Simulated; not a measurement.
# Charge state +1 of Ag_Si in SiC (P6_3mc), part 2 of 2

Wanted: the geometry of Ag_Si at charge +1 in SiC (P6_3mc), and the states that it brings. We take a cell of 108 host atoms with 1 Si taken out and 1 Ag put in.

Plane-wave PAW DFT, r2SCAN; relaxation and single points of a defect supercell at fixed charge in a uniform background.

So far: Set-up; Relaxing the atoms, r2SCAN.

### Step 2. Relaxing the atoms, r2SCAN (continued)

Level of this step: plane-wave PAW DFT, r2SCAN; relaxation of all atoms of a defect supercell at fixed charge in a uniform background; PAW set soft_1.

The steps of the relaxation:

| step | energy less that of the first step (eV) | largest force component (eV/Å) |
| --- | --- | --- |
| 1 | 0.0000 | 4.1211 |
| 2 | -3.6975 | 1.7194 |
| 3 | -4.7446 | 0.2421 |
| 4 | -4.7573 | 0.0364 |
| 5 | -4.7582 | 0.0116 |

The atoms that moved most (Å, from the sites as typed, ahead of the random displacement, the mean shift of all atoms taken out):

| atom | dx | dy | dz | length |
| --- | --- | --- | --- | --- |
| C104 | -0.023 | 0.017 | -0.242 | 0.243 |
| C59 | -0.010 | -0.215 | 0.100 | 0.237 |
| C107 | 0.179 | 0.116 | 0.098 | 0.235 |
| C71 | -0.179 | 0.103 | 0.079 | 0.221 |
| Si62 | -0.039 | 0.025 | -0.048 | 0.067 |
| Si63 | 0.004 | -0.003 | 0.054 | 0.054 |
| Si51 | 0.007 | -0.014 | 0.051 | 0.054 |
| Si99 | 0.015 | 0.000 | 0.051 | 0.053 |

The largest force component ends at 0.0116 eV/Å, within the tolerance of 0.02 eV/Å. The energy fell by 4.76 eV, counted from the randomly displaced start.

Neighbours of Ag101 at the end:

| atom | distance (Å) |
| --- | --- |
| C71 | 2.112 |
| C104 | 2.123 |
| C59 | 2.125 |
| C107 | 2.126 |
| Si89 | 3.089 |
| Si29 | 3.091 |
| Si53 | 3.105 |
| Si65 | 3.107 |
| Si5 | 3.109 |
| Si77 | 3.109 |
| Si50 | 3.113 |
| Si98 | 3.116 |
| Si63 | 3.136 |
| Si62 | 3.139 |
| Si51 | 3.143 |
| Si99 | 3.143 |

### Step 3. Single point on the relaxed structure

Defect states can disperse in a cell of this size, so the energy is taken again at a 2×2×2 shifted mesh, on the relaxed structure. This run also reports how far each state near the gap is spread, and the spin density at the nuclei.

The sampling is now a 2×2×2 shifted mesh.

File qp1_M2.point/input.yaml:

```yaml
crystal:
  checkpoint: "../qp1_M2.relax.run"
  host: checkpoint
total_charge: 1
basis:
  ecutwfc: 500
  xc_grid: 2
hamiltonian:
  xc: r2scan
  pseudopotentials: { kind: paw, paw: { folder: soft_1 } }
kpoints:
  mp_grid: { grid: [2, 2, 2], shift: [0.5, 0.5, 0.5] }
magnetization:
  spin_polarized: true
  initial_magnetization: 2
  spin_locking: { lock_magnetization: hard }
scf:
  occupations: { method: fermi_dirac, width: 0.01 }
  max_iter: 80
output:
  forces: true
  eigenvalues: true
  charged_corrections:
    epsilon: [7.09, 7.09, 7.35]
    static_epsilon: [10.43, 10.43, 10.95]
    defect_position: [0.666667, 0.666667, 0.499722]
  eigenstates: { localisation: true }
  populations: true
  efg: {}
checkpoint:
  read: "../qp1_M2.relax.run"
  write: "../qp1_M2.point.run"
  compress: false
  write_wavefunctions: false
  write_every: 100000
```

The run is started by

```
$ dft run input.yaml --threads 8 --pin off --max-ram 15073MiB --backend cpu --events-out ev --progress --plain --runs-dir out
```

Numbers of over 12 decimals in the logs are rounded to 6 here.

Log:

```text
[...]
crystal.checkpoint: the structure is that of <dir>, a `relax` run, at its step 5: its result, under r2scan at a charge of 1 e; 108 atoms read, 0 with a starting moment; crystal.structure_sha256 for this input is
Ag: output.efg is read without spin–orbit coupling, which moves field gradients at and beside such atoms by some per cent and up to a factor of two; PAW files take it under magnetization.noncollinear and magnetization.spin_orbit
[...]
Crystal: 108 atoms, lattice volume = 1116.095 Å³
Basis set: ecut = 500 eV, 28399 PW (Γ), exchange–correlation on 144×144×240 points (8 copies of the dense FFT grid, shifted against one another)
Bands: 332, of which v1, the nominal top of the filled ones, is band 223 counted from 1 (222 counted from 0)
Symmetry: 1 space group operations
[...]
k-points: 4 of 8 (time reversal used)
[...]
Stability of the state it starts from, as read at its close in the collinear treatment: not read, because the mixer in use, unlike msr1, does not test its closes by its own steps (another_mixer); its run was given moments
Starting moments: Σ|m| = 2 μB on 108 of 108 sites; this step starts from the density that it was given
[...]
SCF iter  12: F=-55099.915535 eV  HF=-55099.915535 eV  |F-HF|=2.53e-9  |Δ(HF+E_count)|=   1.17e-8  Δρ=4.89e-7 (↑4.44e-7 ↓4.89e-7)  dr2=5.90e-9  dr2_τ=5.45e-11  dr2_m=1.99e-10  M=2.000 μB ∫|m|=2.201 μB  ethr=6.06e-12  ⟨swp⟩=3.0  Hψ=5622  notcnv=0
SCF 1 converged in 12 iterations: F = -55099.915535 eV  dr2 = 5.90e-9
[...]
this state was not tested for a lower state beside it, because the mixer in use, unlike msr1, does not test its closes by its own steps (another_mixer; see scf.mixing.algorithm and scf.lower_state_search)
SCF converged after 12 iterations
Magnetization: 2.0000 μB (224.0000 up, 222.0000 down)
Absolute magnetization: 2.2092 μB (∫|ρ↑−ρ↓|, with the PAW one-centre terms)
[...]
Per-site moments (μB) at R_I (Å): [(5.0844418069617977e-5, 0.775377), (-0.000187248, 0.776234), (-0.000260494, 0.775650), [... 105 left out ...]
Free energy (F): -55099.915535 eV
[...]
Internal energy: -55099.914168 eV  (E = F + TS)
E sigma→0 (E₀):  -55099.914851 eV
Entropy (-TS):   -0.001368 eV (-0.013 meV/atom)
Fermi energy:    9.817935 (↑ 9.818221, ↓ 9.681642) eV
[...]
--- Forces (eV/Å), atoms counted from 1 ---
  atom   1  Si     0.04912005    -0.03372414     0.05121924
  atom   2  Si    -0.01238244     0.00869718    -0.02056035
  [... 26 atoms left out ...]
  atom  29  Si     0.11006955     0.09904609     0.04099788
  [... 23 atoms left out ...]
  atom  53  Si    -0.40590088     0.38546396    -0.34218033
  [... 5 atoms left out ...]
  atom  59  C      0.38303580    -0.01148072    -0.00511437
  [... 5 atoms left out ...]
  atom  65  Si     0.13172271     0.28158975     0.17761182
  [... 5 atoms left out ...]
  atom  71  C     -0.22245923     0.12552689     0.10212686
  [... 5 atoms left out ...]
  atom  77  Si    -0.16629061    -0.25045341     0.17262166
  [... 11 atoms left out ...]
  atom  89  Si    -0.01959576    -0.13207382     0.02458171
  [... 11 atoms left out ...]
  atom 101  Ag     0.04724580    -0.01824429     0.08107308
  [... 2 atoms left out ...]
  atom 104  C      0.14936937    -0.12105896    -0.17446184
  [... 2 atoms left out ...]
  atom 107  C      0.20649505    -0.33677421     0.00227957
  [... 1 atom left out ...]
  max |Σ_I F_I| component: 4.66e-2 eV/Å
--- PAW observables at the nuclei: V_zz in 10²¹ V/m², potentials from the cell's mean, atoms counted from 1 ---
  [... 56 lines on atoms farther from the defect left out ...]
  atom  29  Si V_zz =    +1.402241   η = 0.4159   by run symmetry: allowed
            electrostatic potential = -1361.507692 V   contact ρ = 12850.859925 e/Å³   contact ρ_s (e/Å³): all electrons -0.050469, valence -0.044901
  [... 46 lines on atoms farther from the defect left out ...]
  atom  53  Si V_zz =    -1.011202   η = 0.7273   by run symmetry: allowed
[...]
atom  59  C  V_zz =    +4.053798   η = 0.0616   by run symmetry: allowed
[...]
atom  65  Si V_zz =    +1.532520   η = 0.3054   by run symmetry: allowed
[...]
atom  71  C  V_zz =    +4.079273   η = 0.0597   by run symmetry: allowed
[...]
atom  77  Si V_zz =    +1.519876   η = 0.3124   by run symmetry: allowed
[...]
atom  89  Si V_zz =    +1.383355   η = 0.4328   by run symmetry: allowed
[...]
atom 101  Ag V_zz =    -7.432401   η = 0.2192   by run symmetry: allowed
[...]
atom 104  C  V_zz =    +2.897403   η = 0.0558   by run symmetry: allowed
[...]
atom 107  C  V_zz =    +4.077602   η = 0.0597   by run symmetry: allowed
[...]
F Makov-Payne    = n/a  (the rows are of the electrons' constant alone; dft place-levels tells what screens the charge)
[...]
--- Band table (eV; the first three rows and the last of 8) ---
[...]
[... further k-points left out ...]
--- Löwdin populations: 108 sites ---
  site symbol       q [e]    m [muB]
     0     Si      2.9244     0.0002
     1     Si      2.9281    -0.0003
  [... 26 atoms left out ...]
    28     Si      2.9607    -0.0077
  [... 23 atoms left out ...]
    52     Si      2.9514    -0.0016
  [... 5 atoms left out ...]
    58      C      4.8674     0.3049
  [... 5 atoms left out ...]
    64     Si      2.9576    -0.0071
  [... 5 atoms left out ...]
    70      C      4.8530     0.3139
  [... 5 atoms left out ...]
    76     Si      2.9573    -0.0071
  [... 11 atoms left out ...]
    88     Si      2.9606    -0.0078
  [... 11 atoms left out ...]
   100     Ag     17.9917     0.1660
  [... 2 atoms left out ...]
   103      C      4.9183     0.5128
  [... 2 atoms left out ...]
   106      C      4.8661     0.3017
  [... 1 atom left out ...]
  spilling = 0.009891 (of n_electrons = 446.000000)
```

It took 3.9 min on 8 threads of Arm Neoverse V2, shared host; peak memory 11 GiB.

Under r2SCAN at a 2×2×2 shifted mesh the largest force component on this structure is 0.53 eV/Å, so it isn't at rest in these settings.

States next to the filling edge at the first k-point, on the run's own zero (eigenstates.tsv). The participation number counts the atoms that a state is spread over, of 108; bands count from 0.

| spin | band | energy (eV) | occupation | participation | largest share on | share |
| --- | --- | --- | --- | --- | --- | --- |
| down | 216 | 8.800 | 1.00 | 70.4 | C48 | 0.03 |
| down | 217 | 8.875 | 1.00 | 71.5 | C70 | 0.03 |
| down | 218 | 8.976 | 1.00 | 71.5 | C7 | 0.03 |
| down | 219 | 9.041 | 1.00 | 70.1 | C94 | 0.03 |
| down | 220 | 9.119 | 1.00 | 68.2 | C91 | 0.03 |
| down | 221 | 9.226 | 1.00 | 73.8 | C12 | 0.02 |
| down | 222 | 9.882 | 0.00 | 9.5 | C107 | 0.19 |
| down | 223 | 10.403 | 0.00 | 11.7 | Ag101 | 0.16 |
| down | 224 | 10.493 | 0.00 | 9.2 | C104 | 0.23 |
| down | 225 | 12.462 | 0.00 | 99.8 | Si64 | 0.02 |
| down | 226 | 12.535 | 0.00 | 93.4 | Si4 | 0.02 |
| up | 218 | 8.938 | 1.00 | 71.5 | C7 | 0.03 |
| up | 219 | 8.990 | 1.00 | 66.6 | C94 | 0.03 |
| up | 220 | 9.093 | 1.00 | 66.7 | C91 | 0.03 |
| up | 221 | 9.175 | 1.00 | 72.1 | Ag101 | 0.02 |
| up | 222 | 9.376 | 1.00 | 17.1 | C107 | 0.15 |
| up | 223 | 9.636 | 1.00 | 12.7 | C104 | 0.21 |
| up | 224 | 9.853 | 0.03 | 9.4 | C71 | 0.25 |
| up | 225 | 12.445 | 0.00 | 100.0 | Si64 | 0.02 |
| up | 226 | 12.505 | 0.00 | 95.9 | Si4 | 0.02 |
| up | 227 | 12.733 | 0.00 | 97.1 | Si3 | 0.02 |
| up | 228 | 12.786 | 0.00 | 88.1 | Si15 | 0.02 |

Under r2SCAN at the first k-point of a 2×2×2 shifted mesh, the highest filled state is spin up, spread over 13 of 108 atoms, and the lowest empty one, 0.22 eV above it, is spin up, spread over 9 of 108 atoms.

Valence electrons by atom (Löwdin), nearest atoms first, with the excess over far atoms of the same element, which can also hold differences between inequivalent host sites (the log counts sites from 0):

| atom | distance from the centre (Å) | electrons | excess |
| --- | --- | --- | --- |
| Ag101 | 0.01 | 17.992 | - |
| C71 | 2.10 | 4.853 | -0.120 |
| C59 | 2.12 | 4.867 | -0.106 |
| C107 | 2.13 | 4.866 | -0.107 |
| C104 | 2.13 | 4.918 | -0.055 |
| Si89 | 3.09 | 2.961 | 0.028 |
| Si29 | 3.10 | 2.961 | 0.028 |
| Si65 | 3.10 | 2.958 | 0.025 |

The largest moments in the atoms' spheres: C104 0.26, Ag101 0.19, C71 0.17, C59 0.16, C107 0.16, C47 0.03 μB.

Contact couplings A = (2/3) μ0 ge μB gN μN ρs / (2S h), for each element's most abundant magnetic isotope:

| atom | isotope | distance from the centre (Å) | contact spin density (e/Å³) | A (MHz) |
| --- | --- | --- | --- | --- |
| Ag101 | 107Ag | 0.01 | -2.77 | 37.3 |
| C104 | 13C | 2.13 | 0.388 | 32.3 |
| C71 | 13C | 2.10 | 0.317 | 26.4 |
| C59 | 13C | 2.12 | 0.282 | 23.5 |
| C107 | 13C | 2.13 | 0.281 | 23.4 |
| C47 | 13C | 4.75 | 0.140 | 11.6 |
| C35 | 13C | 4.74 | 0.139 | 11.6 |
| C11 | 13C | 4.74 | 0.119 | 9.9 |
| Si98 | 29Si | 3.13 | -0.142 | 9.4 |
| Si62 | 29Si | 3.15 | -0.141 | 9.3 |

From the caveats of place-levels on the r2SCAN run of this state at a 2×2×2 shifted mesh, each cut to its opening words:

- charge +1 (2 μB): it parts from the run at its places by a charge that spreads by about 1.7 Å along one vector (1.4 Å or more is wide), by its potential at epsilon [7.09, 7.09, [...]
- charge +1 (2 μB): the host's ions (past the first shell or, of a walk that freed a part, those that it held) aren't shown at rest: they stand up to 0.061 Å off their sites, 1.88 [...]
- charge +1 (2 μB): flagged: stability check not made

### Step 4. Summary of results

* charge: +1
* total moment: 2.00 μB, locked in the input
* energy gained in the first finished relaxation of this state as set up: 4.76 eV, from the randomly displaced start
* largest displacement from the ideal sites: 0.24 Å
* neighbours of Ag101: C 2.11, C 2.12, C 2.12, C 2.13, Si 3.09, Si 3.09, Si 3.11, Si 3.11, Si 3.11, Si 3.11, Si 3.11, Si 3.12, Si 3.14, Si 3.14 Å
* correction by place-levels, image charge and alignment (r2SCAN): 0.28 eV
* move of Ag101 off its site: 0.01 Å
* highest filled state at the first k-point: spin up, spread over 13 of 108 atoms
* lowest empty state at the first k-point: 0.22 eV above it, spin up, spread over 9 of 108 atoms
* largest moment in an atom's sphere: 0.26 μB on C104

At charge +1 the cell relaxes by 4.76 eV from its start (a figure that depends in part on that start) in its first finished relaxation; after the last one (r2SCAN) atoms stand up to 0.24 Å from the ideal sites; at the first k-point the highest filled state is spread over 13 of 108 atoms and the lowest empty one lies 0.22 eV above it. place-levels (r2SCAN) holds charge +1 at 2 μB (lowest) and 0 μB (0.09 eV over the lowest), and puts (+1/0) at 0.32 eV above the valence top, with a gap of 2.37 eV. The energy fell by 4.758 eV from the randomly displaced start; against the sites as typed, C104 ends farthest off, by 0.24 Å, once the mean shift is taken out. Against a neutral run at the same places, place-levels reads the difference in charge as wide (1.66 Å where it is widest against the cell, wide from 1.39 Å); the carrier so read can be that of either run. Limits: r2SCAN makes the gap too small and tends to spread out bound carriers; spin–orbit coupling, which can matter with heavy atoms, is left out; force components of up to 0.53 eV/Å remain in a run at the final settings.

[Logs are printed without paths, hosts, clocks, repeated set-up lines and the standing remarks that a program may print on its own settings, such as how far it seeks lower states.]

[Hosts, paths, dates, database ids (printed as entryN), source tags and the programs' standing remarks are cut or masked in the printed files.]

[A defect's name tells the site on which it was built; relaxed atoms can leave that site.]

[For some hosts the program warned that the k-mesh of the response run may be too coarse for force constants and the static dielectric constant; such warnings are not shown here.]
